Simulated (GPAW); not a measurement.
Two runs on BiTeI (P3m1).

```
Bi Te I
1.0
     4.33910    0.00000    0.00000
    -2.16955    3.75777    0.00000
     0.00000    0.00000    6.85400
Bi Te I
1 1 1
Direct
  0.00000 0.00000 0.92134
  0.66667 0.33333 0.68688
  0.33333 0.66667 0.21109
```

The lattice is a measured one from papers, the positions are the Materials Project's; both are kept fixed. Spin-orbit coupling is left out unless a run names it.

The first (GPAW, G0W0 on LDA, PAW, 3×3×4 mesh, 253 bands, screening to 100 eV, Godby-Needs plasmon pole) moved the gap on the mesh from 1.20 eV to 1.70 eV.

Q: What gap does the second give (GPAW, G0W0 on LDA, PAW, 3×3×4 mesh, 253 bands, screening to 100 eV, full frequency, Hilbert transform)?

1.68 eV, that is −0.02 eV from the first. These two treatments agree here; that need not hold for other pole counts or grids.

These stock PAW sets were not made for GW; the filled d or f shell of I and Te lies in the frozen core, which bears on start and correction.

In the G0W0 run levels were corrected at 2 k points alone, so a gap called «on the mesh» is the least over those, and an edge elsewhere would be missed.

Measured cost of this study's runs, whether or not they are used above (GPAW, LDA, BiTeI, 3 atoms, k-mesh 3×3×4, cutoff 450 eV), all on 8 MPI ranks of AMD EPYC 9B45 (Zen 5), shared host:

| run | bands | screening cutoff | frequencies | wall time |
| --- | --- | --- | --- | --- |
| states at fixed density | 263 | – | – | 15 s |
| G0W0 | 253 | 100 eV | plasmon pole | 36 s |
| G0W0 | 253 | 100 eV | full frequency | 60 s |

Each time is that of one step. Some steps read the files of earlier runs, which need not all be listed here.

[Paths, hosts, dates, memory and timing lines, banners, echoed tables and standing remarks are left out of the program output.]

[Logs are printed without paths, hosts, clocks, repeated set-up lines and the standing remarks that a program may print on its own settings, such as how far it seeks lower states.]

[Runs of the session that timed out or met a known fault of the program may be left out.]

[Hosts, paths, dates, database ids (printed as entryN), source tags and the programs' standing remarks are cut or masked in the printed files.]
